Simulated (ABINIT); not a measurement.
An input for ABINIT 10.8.3 (LiBr (Fm-3m)):

```
acell 3*1.0 Angstrom
rprim 
  0.000000000000 2.750650000000 2.750650000000
  2.750650000000 0.000000000000 2.750650000000
  2.750650000000 2.750650000000 0.000000000000
ntypat 2
znucl 3 35
natom 2
typat 1 2
xred 
  0.000000000000 0.000000000000 0.000000000000
  0.500000000000 0.500000000000 0.500000000000
pp_dirpath "pseudos"
pseudos "Li.upf, Br.upf"
ecut 33
ngkpt 4 4 4
nshiftk 1
shiftk 0 0 0
kptopt 1
chksymbreak 0
istwfk *1
occopt 1
irdwfk 1
optdriver 3
nband 141
ecuteps 7
inclvkb 2
awtr 1
symchi 1
irdqps 1
gwcalctyp 28
nqptdm 7
qptdm 
  0.2500000000 0.0000000000 0.0000000000
  0.5000000000 0.0000000000 0.0000000000
  0.2500000000 0.2500000000 0.0000000000
  0.5000000000 0.2500000000 0.0000000000
  -0.2500000000 0.2500000000 0.0000000000
  0.5000000000 0.5000000000 0.0000000000
  -0.2500000000 0.5000000000 0.2500000000
indata_prefix "in"
outdata_prefix "out"
tmpdata_prefix "tmp"
```

```sh
OMP_NUM_THREADS=1 mpirun -n 4 abinit run.abi > log; mrgscr < mrgscr.stdin
```

Estimate wall time and host memory on 4 MPI ranks of Intel Xeon Platinum 8259CL at 2.50GHz (Skylake/Cascade Lake), shared host.

It took 21 s; on shared hardware allow 10 s to 42 s. Peak host memory was 0.77 GiB.

[Paths, hosts, dates, memory and timing lines, banners, echoed tables and standing remarks are left out of the program output.]

[Logs are printed without paths, hosts, clocks, repeated set-up lines and the standing remarks that a program may print on its own settings, such as how far it seeks lower states.]

[Runs of the session that timed out or met a known fault of the program may be left out.]

[Hosts, paths, dates, database ids (printed as entryN), source tags and the programs' standing remarks are cut or masked in the printed files.]

[G0W0 gaps are taken among the corrected bands and points alone; a level outside them can change the order at an edge.]

[Where the unnamed code stands beside ABINIT at settings called matched, ABINIT's density can come from a denser mesh and the files from another edition; pairs whose starting gaps differed by over 0.03 eV were left out, so agreement reads better than it is.]
